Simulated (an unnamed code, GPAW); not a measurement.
# Reading EPR parameters

A crystal has the composition BaMF4, where M is a 3d element. A calculation (PBE+U, spin-orbit coupling in second variation, the unnamed code) gives:

| Quantity | Value |
| --- | --- |
| S | 1 |
| g, averaged over the cell's ions | 2.1537, 2.1672, 2.1702 |
| moment in its sphere | 1.71 μB |

**Question.** Which ion is it, and why?

The crystal is BaNiF4, space group Cmc2_1. The spin sits on Ni, with 6 F at 1.94 to 2.08 Å round it. With the usual charges of the other elements M must be +2. High-spin ions of that charge with S = 1 are d8 and d2, Ni and Ti; the sign of the g shift picks Ni²⁺ d⁸. Low-spin ions are left aside. The shift is positive: in a shell more than half full the orbital moment adds to the spin.

The run (unnamed code, SCF and magnetic anisotropy, PBE+U, spin-polarised, BaNiF4, 12 atoms, k-mesh 4×4×3, cutoff 420 eV) took 2.1 min on 4 threads of Arm Neoverse V1, shared host.

[Hosts, paths, dates, database ids (printed as entryN), source tags and the programs' standing remarks are cut or masked in the printed files.]
